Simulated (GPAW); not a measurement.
# A GW chain in GPAW: TlCl (Pm-3m)

Aim: the G0W0 gap of TlCl (Pm-3m) on LDA, step by step.

Calculated with GPAW 26.7.0; LDA and many-body steps on it, plane waves.

The database entry behind the starting cell differs from later determinations by our own check (0.1 to 0.3 % short, probably kX units), so it need not match the best structure at ambient conditions.

## 1. Starting point

The structure is cubic, space group Pm-3m (No. 221). The conventional cell has a = 3.834 Å, b = 3.834 Å, c = 3.834 Å, α = 90.00°, β = 90.00°, γ = 90.00°. Nearest to Tl lie 8 Cl at 3.32 Å. Cl has 8 Tl at 3.32 Å nearest. Farther neighbours and most contacts between anions are not listed.

The cell and positions come from the Crystallography Open Database and are kept as given unless a step says otherwise. Spin-orbit coupling is left out unless a step names it.

## 2. Ground state

This step: GPAW 26.7.0; DFT, LDA, plane waves, PAW.

The ground-state density comes first.

The input, run.py:

```python
import json
import numpy as np
from gpaw.mpi import world
from ase import Atoms
from gpaw import GPAW, PW, FermiDirac

atoms = Atoms(['Tl', 'Cl'],
    cell=[[3.8340000000, 0.0000000000, 0.0000000000],
      [0.0000000000, 3.8340000000, 0.0000000000],
      [0.0000000000, 0.0000000000, 3.8340000000]],
    scaled_positions=[[0.0000000000, 0.0000000000, 0.0000000000],
      [0.5000000000, 0.5000000000, 0.5000000000]],
    pbc=(True, True, True))
calc = GPAW(mode=PW(450),
    xc='LDA',
    kpts={'size': (6, 6, 6), 'gamma': True},
    occupations=FermiDirac(0.001),
    nbands=-7,
    convergence={'density': 1e-6, 'bands': -3},
    maxiter=100,
    txt='gs.txt')
atoms.calc = calc
res = {'energy': atoms.get_potential_energy()}
kpts = calc.get_ibz_k_points()
res['kpts'] = kpts
res['eigenvalues'] = [calc.get_eigenvalues(kpt=k) for k in range(len(kpts))]
res['n_electrons'] = calc.get_number_of_electrons()
calc.write('gs.gpw')

if world.rank == 0:
    with open('result.json', 'w') as f:
        json.dump(res, f, default=lambda x: x.tolist())
```

The run is started by

```
mpirun -n 4 gpaw python run.py
```

Numbers of over 12 decimals in the logs are rounded to 6 here.

Output:

```text
__  _  _
 | _ |_)|_||  |
 |__||  | ||/\| - 26.7.0

Input parameters:
  mode=PW(ecut=450.000000),
  convergence={'density': 1e-06, 'bands': -3},
  kpts=MonkhorstPack(size=(6, 6, 6), gamma=True),
  maxiter=100,
  nbands=-7,
  occupations=Occupations(name='fermi-dirac', width=0.001, fixmagmom=False),
  xc=XC(name='LDA')
  [... matrices ...]
Diagonalizing LCAO Hamiltonian
Converting LCAO to pw mode
   .--------.
  /|        |
 * |        |
 | |  Cl    |
 | |        |
 | .--------.
 |/        /
 Tl-------*

Atoms  # Å, Bohr magnetons
|   | symbol |        x |        y |        z |    initial magnetic moments |
| 0 |     Tl | 0.000000 | 0.000000 | 0.000000 | ( 0.0000,  0.0000,  0.0000) |
| 1 |     Cl | 1.917000 | 1.917000 | 1.917000 | ( 0.0000,  0.0000,  0.0000) |

Unit cell  # Å
| periodic |        x |        y |        z |  lengths |    angles |
|      yes | 3.834000 | 0.000000 | 0.000000 | 3.834000 | 90.000000 |
|      yes | 0.000000 | 3.834000 | 0.000000 | 3.834000 | 90.000000 |
|      yes | 0.000000 | 0.000000 | 3.834000 | 3.834000 | 90.000000 |

Number of symmetries: 48
Symmetry operations  # r_c * U_cc + t_c -> r_c
|    | kind |            matrix            |
|  0 |  E   |  1, 0, 0,  0, 1, 0,  0, 0, 1 |
|  1 |  σ   |  1, 0, 0,  0, 1, 0,  0, 0,-1 |
|  2 |  σ   |  1, 0, 0,  0, 0, 1,  0, 1, 0 |
|  3 |  C4  |  1, 0, 0,  0, 0, 1,  0,-1, 0 |
|  4 |  C4  |  1, 0, 0,  0, 0,-1,  0, 1, 0 |
|  5 |  σ   |  1, 0, 0,  0, 0,-1,  0,-1, 0 |
|  6 |  σ   |  1, 0, 0,  0,-1, 0,  0, 0, 1 |
|  7 |  C2  |  1, 0, 0,  0,-1, 0,  0, 0,-1 |
|  8 |  σ   |  0, 1, 0,  1, 0, 0,  0, 0, 1 |
|  9 |  C2  |  0, 1, 0,  1, 0, 0,  0, 0,-1 |
| 10 |  C3  |  0, 1, 0,  0, 0, 1,  1, 0, 0 |
| 11 |  S6  |  0, 1, 0,  0, 0, 1, -1, 0, 0 |
| 12 |  S6  |  0, 1, 0,  0, 0,-1,  1, 0, 0 |
| 13 |  C3  |  0, 1, 0,  0, 0,-1, -1, 0, 0 |
| 14 |  C4  |  0, 1, 0, -1, 0, 0,  0, 0, 1 |
| 15 |  S4  |  0, 1, 0, -1, 0, 0,  0, 0,-1 |
| 16 |  C3  |  0, 0, 1,  1, 0, 0,  0, 1, 0 |
| 17 |  S6  |  0, 0, 1,  1, 0, 0,  0,-1, 0 |
| 18 |  σ   |  0, 0, 1,  0, 1, 0,  1, 0, 0 |
| 19 |  C4  |  0, 0, 1,  0, 1, 0, -1, 0, 0 |
| 20 |  C2  |  0, 0, 1,  0,-1, 0,  1, 0, 0 |
| 21 |  S4  |  0, 0, 1,  0,-1, 0, -1, 0, 0 |
| 22 |  S6  |  0, 0, 1, -1, 0, 0,  0, 1, 0 |
| 23 |  C3  |  0, 0, 1, -1, 0, 0,  0,-1, 0 |
| 24 |  S6  |  0, 0,-1,  1, 0, 0,  0, 1, 0 |
| 25 |  C3  |  0, 0,-1,  1, 0, 0,  0,-1, 0 |
| 26 |  C4  |  0, 0,-1,  0, 1, 0,  1, 0, 0 |
| 27 |  σ   |  0, 0,-1,  0, 1, 0, -1, 0, 0 |
| 28 |  S4  |  0, 0,-1,  0,-1, 0,  1, 0, 0 |
| 29 |  C2  |  0, 0,-1,  0,-1, 0, -1, 0, 0 |
| 30 |  C3  |  0, 0,-1, -1, 0, 0,  0, 1, 0 |
| 31 |  S6  |  0, 0,-1, -1, 0, 0,  0,-1, 0 |
| 32 |  C4  |  0,-1, 0,  1, 0, 0,  0, 0, 1 |
| 33 |  S4  |  0,-1, 0,  1, 0, 0,  0, 0,-1 |
| 34 |  S6  |  0,-1, 0,  0, 0, 1,  1, 0, 0 |
| 35 |  C3  |  0,-1, 0,  0, 0, 1, -1, 0, 0 |
| 36 |  C3  |  0,-1, 0,  0, 0,-1,  1, 0, 0 |
| 37 |  S6  |  0,-1, 0,  0, 0,-1, -1, 0, 0 |
| 38 |  σ   |  0,-1, 0, -1, 0, 0,  0, 0, 1 |
| 39 |  C2  |  0,-1, 0, -1, 0, 0,  0, 0,-1 |
| 40 |  σ   | -1, 0, 0,  0, 1, 0,  0, 0, 1 |
| 41 |  C2  | -1, 0, 0,  0, 1, 0,  0, 0,-1 |
| 42 |  C2  | -1, 0, 0,  0, 0, 1,  0, 1, 0 |
| 43 |  S4  | -1, 0, 0,  0, 0, 1,  0,-1, 0 |
| 44 |  S4  | -1, 0, 0,  0, 0,-1,  0, 1, 0 |
| 45 |  C2  | -1, 0, 0,  0, 0,-1,  0,-1, 0 |
| 46 |  C2  | -1, 0, 0,  0,-1, 0,  0, 0, 1 |
| 47 |  i   | -1, 0, 0,  0,-1, 0,  0, 0,-1 |

BZ-sampling:
  Number of BZ points: 216
  Number of IBZ points: 20

  Monkhorst-Pack size: [6, 6, 6]
  Monkhorst-Pack shift: [0.083333, 0.083333, 0.083333]

K-points  # in reciprocal-cell coordinates
|     |                                coordinates |     weight |
|   0 | (  0.00000000,   0.00000000,   0.00000000) | 0.00462963 |
|   1 | (  0.16666667,   0.00000000,   0.00000000) | 0.02777778 |
|   2 | (  0.16666667,   0.16666667,   0.00000000) | 0.05555556 |
|   3 | (  0.16666667,   0.16666667,   0.16666667) | 0.03703704 |
|   4 | (  0.33333333,   0.00000000,   0.00000000) | 0.02777778 |
|   5 | (  0.33333333,   0.16666667,   0.00000000) | 0.11111111 |
|   6 | (  0.33333333,   0.16666667,   0.16666667) | 0.11111111 |
|   7 | (  0.33333333,   0.33333333,   0.00000000) | 0.05555556 |
|   8 | (  0.33333333,   0.33333333,   0.16666667) | 0.11111111 |
|   9 | (  0.33333333,   0.33333333,   0.33333333) | 0.03703704 |
| ... |                                            |            |
|  19 | (  0.50000000,   0.50000000,   0.50000000) | 0.00462963 |

Plane wave coefficients: 1233
Cutoff: 450.000000 eV

Spin-components: 1 (collinear spins)
Bands:           17
Projectors:      11
Spin-degeneracy: 2
Datatype:        complex128

  Storage: CPU
  Wave functions: 6_598_720 bytes (1_649_680 per core)
  Projectors: 8_539_520 bytes (2_134_880 per core)
  [... matrices ...]
Parallelization:
  kpt:    4
  domain: 1
  band:   1

Density:
  Valence electrons: 20.0
  Components: 1
  Grid points: [20 20 20]
  Charge: 0.0  # |e|

Potential:
  Grid points: [20 20 20]

species:
  Tl:
    name:    Thallium
    Z:       81.0
    valence: 13
    core:    68
    charge:  0.0  # [|e|]
    compensation charges:
      type: gauss
      rc: 0.38  # [Å]
      lmax: 2
    cutoffs:
      filter: 2.11  # [Å]
      core: 2.55  # [Å]
    projectors
    | kind |    occ | energy [eV] | rcut [Å] |
    |   6s |  2.000 |      -9.777 |    1.212 |
    |   6p |  1.000 |      -2.584 |    1.270 |
    |   5d | 10.000 |     -15.654 |    1.191 |
    |    s |        |      17.435 |    1.212 |
    |    p |        |      24.627 |    1.270 |
    |    d |        |      11.557 |    1.191 |

    Using partial waves for Tl as LCAO basis

  Cl:
    name:    Chlorine
    Z:       17.0
    valence: 7
    core:    10
    charge:  0.0  # [|e|]
    compensation charges:
      type: gauss
      rc: 0.25  # [Å]
      lmax: 2
    cutoffs:
      filter: 1.40  # [Å]
      core: 1.49  # [Å]
    projectors
    | kind |    occ | energy [eV] | rcut [Å] |
    |   3s |  2.000 |     -20.688 |    0.794 |
    |   3p |  5.000 |      -8.701 |    0.794 |
    |    s |        |       6.523 |    0.794 |
    |    p |        |      18.511 |    0.794 |
    |    d |        |       0.000 |    0.794 |

    Using partial waves for Cl as LCAO basis

Reference energy: -562266.967151  # eV

eigensolver:
  PPCG
  Converge bands: -3
  niter=2

density mixing:
  MSR1-Mixer
  Pratt-step length: 0.05
  Maximum mixing coefficient: 0.75
  Old densities: 10
  SVD Regularization: 0.005
  Good broyden scale: 1.0
  Trust region scale: 1.0
  Backstep threshold: 4.0
  History deletion threshold: 6.0
  Fourier metric: weight=20.0, sigma=0.015

occupation numbers:
  Fermi-Dirac:
    width: 0.0010  # eV

poisson solver:
  ecut: 3600.000000  # eV

xc functional:
  name: None

Initialization done in: 2.003 s

convergence criteria:
- Maximum integral of absolute [dens]ity change: 1e-06 electrons / valence electron
- Maximum [total energy] change in last 3 cyles: 0.0005 eV / valence electron
- Maximum integral of absolute [eigenst]ate change: 4e-08 eV^2 / valence electron
maximum number of iterations: 100

SCF iterations
|iter     |     time |      energy | eigst |  dens |
|iter:   1|  |   -7.481652 | +1.46 |       |
|iter:   2|  |   -7.412318 | +0.28 | -1.34 |
|iter:   3|  |   -7.161086 | -1.03 | -1.38 |
|iter:   4|  |   -7.156240 | -2.06 | -1.89 |
|iter:   5|  |   -7.155490c| -3.76 | -2.30 |
|iter:   6|  |   -7.155495c| -5.23 | -3.22 |
|iter:   7|  |   -7.155496c| -6.57 | -3.63 |
|iter:   8|  |   -7.155496c| -7.40c| -4.76 |
|iter:   9|  |   -7.155496c| -8.03c| -5.48 |
|iter:  10|  |   -7.155496c| -8.58c| -6.07c|

Converged in 10 steps
SCF loop duration: 1.465 s (0.146 s/step)
Energy contributions relative to reference atoms: (reference = -562266.967151)
  [... matrices ...]
Energy contributions:
  Kinetic:           6.835133
  Coulomb:          -7.954184
  Zero:              0.075422
  External:          0.000000
  Xc:               -6.111867
  Entropy:          -0.000000
  Spinorbit:         0.000000
  ----------------------------
  Free energy:      -7.155496
  Extrapolated:     -7.155496

dipole moment: (-15.936046, -15.936046, -15.936046)  # |e|*Ang

Fermi level: 3.800
Eigenvalues  # (at kpt = [0.000, 0.000, 0.000])
| band index |      eig [eV] | occ [0-2] |
|          0 |       -10.739 |     2.000 |
|        ... |               |           |
|          2 |        -6.917 |     2.000 |
|          3 |        -6.671 |     2.000 |
|          4 |        -6.671 |     2.000 |
|          5 |        -6.671 |     2.000 |
|          6 |        -1.713 |     2.000 |
|          7 |         1.430 |     2.000 |
|          8 |         1.430 |     2.000 |
|          9 |         1.430 |     2.000 |
|         10 |        10.545 |     0.000 |
|         11 |        10.545 |     0.000 |
|         12 |        10.559 |     0.000 |
|         13 |        10.559 |     0.000 |
|         14 |        10.559 |     0.000 |
|         15 |        15.287 |     0.000 |
|         16 |        16.788 |     0.000 |

Gap: 1.821 eV
Transition (v -> c):
  (s=0, k=10, n=9, [0.50, 0.00, 0.00]) -> (s=0, k=10, n=10, [0.50, 0.00, 0.00])
No difference between direct/indirect transitions
# Writing to gs.gpw (mode='')
  [... matrices ...]
```

Run time: 5.7 s. Hardware: 4 MPI ranks of Intel Xeon 6975P-C (Granite Rapids), shared host; peak memory 0.62 GiB.

This step gave:

```
total energy               : -7.155 eV
gap                        : 1.821 eV
k of the valence top       : 0.5, 0, 0
k of the conduction bottom : 0.5, 0, 0
least direct gap           : 1.821 eV
```

The gap is direct, at (0.500, 0.000, 0.000).

## 3. Empty states on the mesh, 4×4×4 mesh, 371 bands

The sums over transitions need many empty states on a uniform mesh; this step solves for them.

The input, run.py:

```python
import json
import numpy as np
from gpaw.mpi import world
from gpaw import GPAW

calc = GPAW('gs.gpw').fixed_density(kpts={'size': (4, 4, 4), 'gamma': True},
    parallel={'domain': 1, 'band': 1},
    txt='nscf.txt')
calc.diagonalize_full_hamiltonian(nbands=371)
calc.write('full.gpw', mode='all')
res = {}
kpts = calc.get_ibz_k_points()
res['kpts'] = kpts
res['eigenvalues'] = [calc.get_eigenvalues(kpt=k) for k in range(len(kpts))]
res['n_electrons'] = calc.get_number_of_electrons()

if world.rank == 0:
    with open('result.json', 'w') as f:
        json.dump(res, f, default=lambda x: x.tolist())
```

The run is started by

```
mpirun -n 4 gpaw python run.py
```

Output:

```text
Diagonalizing LCAO Hamiltonian
Converting LCAO to pw mode
convergence criteria:
- Maximum integral of absolute [eigenst]ate change: 4e-08 eV^2 / valence electron
maximum number of iterations: 100

SCF iterations
|iter     |     time |      energy | eigst |  dens |
|iter:   1|  |             | +1.22 |       |
|iter:   2|  |             | +0.18 |       |
|iter:   3|  |             | -0.68 |       |
[...]
|iter:   9|  |             | -6.38 |       |
|iter:  10|  |             | -7.21 |       |
|iter:  11|  |             | -7.87c|       |
SCF steps: 11
  __  _  _
 | _ |_)|_||  |
 |__||  | ||/\| - 26.7.0

Input parameters:
  mode=PW(ecut=450.000000),
  convergence={'density': 1e-06, 'bands': -3},
  gpts=array([20, 20, 20]),
  kpts=MonkhorstPack(size=(4, 4, 4), gamma=True),
  maxiter=100,
  nbands=17,
  occupations=Occupations(name='fermi-dirac', width=0.001, fixmagmom=False),
  parallel={'domain': 1, 'band': 1},
  xc=XC(name='LDA')
Matrix size: 1221x1221
# Writing to full.gpw (mode='all')
  [... matrices ...]

timing:  # [seconds]
  Total: 4.807  # ━━━━━━━━━━━━━━━━━━━━━━━━━━━━━━━━━━━━━━━━━━━━━━━━━━━━━━━━━━━
```

The job ended after 9.3 s (4 MPI ranks; peak memory 1.1 GiB; 36 s of CPU time).

This step gave:

- gap: 1.821 eV
- k of the valence top: 0.5, 0, 0
- k of the conduction bottom: 0.5, 0, 0
- least direct gap: 1.821 eV
- k points computed: 10
- lowest point of the top converged band, above the valence top: 190.2944 eV

On this mesh the gap is 1.821 eV.

## 4. Screening and self-energy, 4×4×4 mesh, 168 bands, screening to 120 eV

G0W0 replaces the xc potential by the self-energy, built once from these orbitals. Only a window of levels is corrected, while the sums run over the empty bands that the input names.

This step: G0W0 on LDA, plane waves, PAW.

The input, run.py:

```python
import json
import numpy as np
from gpaw.mpi import world
from gpaw.response.g0w0 import G0W0

gw = G0W0('full.gpw',
    filename='gw',
    kpts=[0, 4],
    bands=(8, 12),
    ecut=120,
    nbands=168,
    integrate_gamma='WS',
    ppa=True)
gw.calculate()
res = {mode: {k: v for k, v in r.items() if k != 'sigma_eskwn'}
       for mode, r in gw.all_results.items()}

if world.rank == 0:
    with open('result.json', 'w') as f:
        json.dump(res, f, default=lambda x: x.tolist())
```

The run is started by

```
mpirun -n 4 gpaw python run.py
```

Output:

```text
Using integrator: PointIntegrator
FrequencyGridDescriptor(from 0.000+0.000j to 0.000+27.211j eV, 2 points)
Nonperiodic BCs:  [False False False]
Using integrator: PointIntegrator
FrequencyGridDescriptor(from 0.000+0.000j to 0.000+27.211j eV, 2 points)
Nonperiodic BCs:  [False False False]
  ___  _ _ _
 |   || | | |
 | | || | | |
 |__ ||_____|
 |___|

BZ k-points: Symmetries present (total): 48

  [... matrices ...]
64 k-points: 4 x 4 x 4 Monkhorst-Pack grid + [1/8,1/8,1/8]
10 k-points in the irreducible part of the Brillouin zone
       k-points in crystal coordinates                weights
   0:     0.00000000    0.00000000    0.00000000          1/64
   1:     0.25000000    0.00000000    0.00000000          6/64
   2:     0.25000000    0.25000000    0.00000000         12/64
   3:     0.25000000    0.25000000    0.25000000          8/64
   4:     0.50000000    0.00000000    0.00000000          3/64
   5:     0.50000000    0.25000000    0.00000000         12/64
   6:     0.50000000    0.25000000    0.25000000         12/64
   7:     0.50000000    0.50000000    0.00000000          3/64
   8:     0.50000000    0.50000000    0.25000000          6/64
   9:     0.50000000    0.50000000    0.50000000          1/64

Distributing spins, k-points and bands (1 x 2 x 4) over 4 processes
Number of blocks: 1

Quasi particle states:
k-points (IBZ indices): [0, 4]
Band range: (8, 12)
  [... matrices ...]
Computational parameters:
Plane wave cut-off: 120 eV
Number of bands: 168
Coulomb cutoff: None
Broadening: 0.1 eV

fxc modes: GW
Kernel: RPA
Using Godby-Needs plasmon-pole approximation:
  Fitting energy: i*E0, E0 = 1.000 Hartree
Summing all q:

Calculating screened Coulomb potential
No Coulomb truncation
FrequencyGridDescriptor(from 0.000+0.000j to 0.000+27.211j eV, 2 points)
Removing empty qpoint cache files...

Calculating chi0 body with:
    Ground state adapter containing:
    Number of spins: 1
    Number of kpoints: 64
    Number of irreducible kpoints: 10
    Number of completely occupied states: 10
    Number of partially occupied states: 10
    Occupied states memory: 1.220703125 M / cpu

    Linear response parametrization:
    q_c: [0.0, 0.0, 0.0]
    Number of frequency points: 2
    Planewave cutoff: 120.0
    Number of bands: 168
    Number of planewaves: 171
    Broadening (eta): 1e-06
    comm.size: 4
    kncomm.size: 4
    blockcomm.size: 1

    Memory estimate of potentially large arrays:
        chi0_wGG: 0.892365 M / cpu
Integrating chi0 body.

Symmetries of q_c:
    Direct symmetries (Uq -> q): 48
    Indirect symmetries (TUq -> q): 0
In total 48 allowed symmetries.

  [... matrices ...]
10 groups of equivalent kpoints. 84.375% reduction.

Integral kind: response function
Integrating chi0 head and wings.

Symmetries of q_c:
    Direct symmetries (Uq -> q): 48
    Indirect symmetries (TUq -> q): 0
In total 48 allowed symmetries.

  [... matrices ...]
10 groups of equivalent kpoints. 84.375% reduction.

Integral kind: response function wings

Calculating chi0 body with:
    Ground state adapter containing:
    Number of spins: 1
    Number of kpoints: 64
    Number of irreducible kpoints: 10
    Number of completely occupied states: 10
    Number of partially occupied states: 10
    Occupied states memory: 1.220703125 M / cpu

    Linear response parametrization:
[... the further q-points ...]

Results:
f:      Occupation numbers
eps:     KS-eigenvalues [eV]
vxc:     KS vxc [eV]
exx:     Exact exchange [eV]
sigma:   Self-energies [eV]
dsigma:  Self-energy derivatives
Z:       Renormalization factors
qp:      QP-energies [eV]

k-point 0 (0): (0.000, 0.000, 0.000)                GW
band       f     eps     vxc     exx   sigma  dsigma       Z      qp
                                                                   GW
   8   1.000   1.430 -15.960 -20.008   2.971  -0.300   0.769   0.601
   9   1.000   1.430 -15.960 -20.008   2.971  -0.300   0.769   0.601
  10   0.000  10.545 -10.161  -5.264  -4.187  -0.220   0.820  11.127
  11   0.000  10.545 -10.161  -5.264  -4.187  -0.220   0.820  11.127

k-point 1 (4): (0.500, 0.000, 0.000)                GW
band       f     eps     vxc     exx   sigma  dsigma       Z      qp
                                                                   GW
   8   1.000   1.886 -16.985 -20.928   2.908  -0.297   0.771   1.087
   9   1.000   2.965 -17.515 -19.813   1.564  -0.265   0.791   2.385
  10   0.000   4.786 -10.928  -7.035  -3.146  -0.208   0.828   5.405
  11   0.000   9.289 -11.798  -6.634  -3.962  -0.221   0.819  10.274
```

Run time: 45 s. Hardware: 4 MPI ranks; peak memory 1.2 GiB.

This step gave:

```yaml
g0w0_gap_on_the_points_computed: 3.019 eV
least_direct_g0w0_gap_on_the_computed_points: 3.019 eV
z_at_the_valence_top: 0.7908
z_at_the_conduction_bottom: 0.8276
starting_gap_on_the_mesh: 1.821 eV
k_of_the_valence_top: 0.5, 0, 0
k_of_the_conduction_bottom: 0.5, 0, 0
```

The gap on the mesh goes from 1.82 eV to 3.02 eV, a correction of +1.20 eV.

Limits: finite bands, cutoff and mesh; no spin-orbit coupling; coarse k mesh. v1 is the top filled band, c1 the lowest empty one. Levels before and after the correction, in eV, zero at the valence-band top of each column:

```csv
,conduction bottom,valence top
Kohn-Sham,1.82,0.00
G0W0,3.02,0.00
```

```csv
,level,energy (eV)
Kohn-Sham,(0.5 0 0) v2,-1.080
Kohn-Sham,(0.5 0 0) v1,0.000
Kohn-Sham,(0.5 0 0) c1,1.821
Kohn-Sham,(0.5 0 0) c2,6.324
G0W0,(0.5 0 0) v2,-1.298
G0W0,(0.5 0 0) v1,0.000
G0W0,(0.5 0 0) c1,3.019
G0W0,(0.5 0 0) c2,7.889
```

## 5. Where the time went

Times are wall times on 4 MPI ranks of Intel Xeon 6975P-C (Granite Rapids), shared host, good to a factor of about two.

```csv
step,time,share,memory (GiB)
ground state,5.7 s,9 %,0.62
empty states on the mesh,9.3 s,15 %,1.1
screening and self-energy,45 s,75 %,1.2
```

## 6. Summary of results

```
LDA gap              : 1.82 eV, direct
G0W0 gap on the mesh : 3.02 eV
GW settings          : 4×4×4 mesh, 168 bands, screening to 120 eV, Godby-Needs plasmon pole
known limits         : not at the basis limit; no spin-orbit coupling; coarse k mesh
```

**Reading.** G0W0 moves the gap on the mesh from 1.82 eV to 3.02 eV (+1.20 eV), with Z of 0.79 and 0.83 at the edges. Only 2 of the mesh's irreducible points were corrected, so a valley elsewhere could overtake. The dearest step here is «screening and self-energy». Bands and cutoff are finite, so the gap is not at the basis limit. The miss can reach some tenths of an eV and take either sign; the mesh is an error of its own. These stock PAW sets were not made for GW. In the G0W0 run levels were corrected at 2 k points alone, so a gap called «on the mesh» is the least over those, and an edge elsewhere would be missed. The 4×4×4 mesh is coarse for this cell, which bears on the long-range parts of exchange and screening. Where an edge is built on 6p states of lead, bismuth or thallium, scalar-relativistic gaps usually stand too wide, by a few tenths to over one eV. The many-body steps are scalar-relativistic: spin-orbit coupling is not in them.

[Paths, hosts, dates, memory and timing lines, banners, echoed tables and standing remarks are left out of the program output.]

[Logs are printed without paths, hosts, clocks, repeated set-up lines and the standing remarks that a program may print on its own settings, such as how far it seeks lower states.]

[Runs of the session that timed out or met a known fault of the program may be left out.]

[Hosts, paths, dates, database ids (printed as entryN), source tags and the programs' standing remarks are cut or masked in the printed files.]
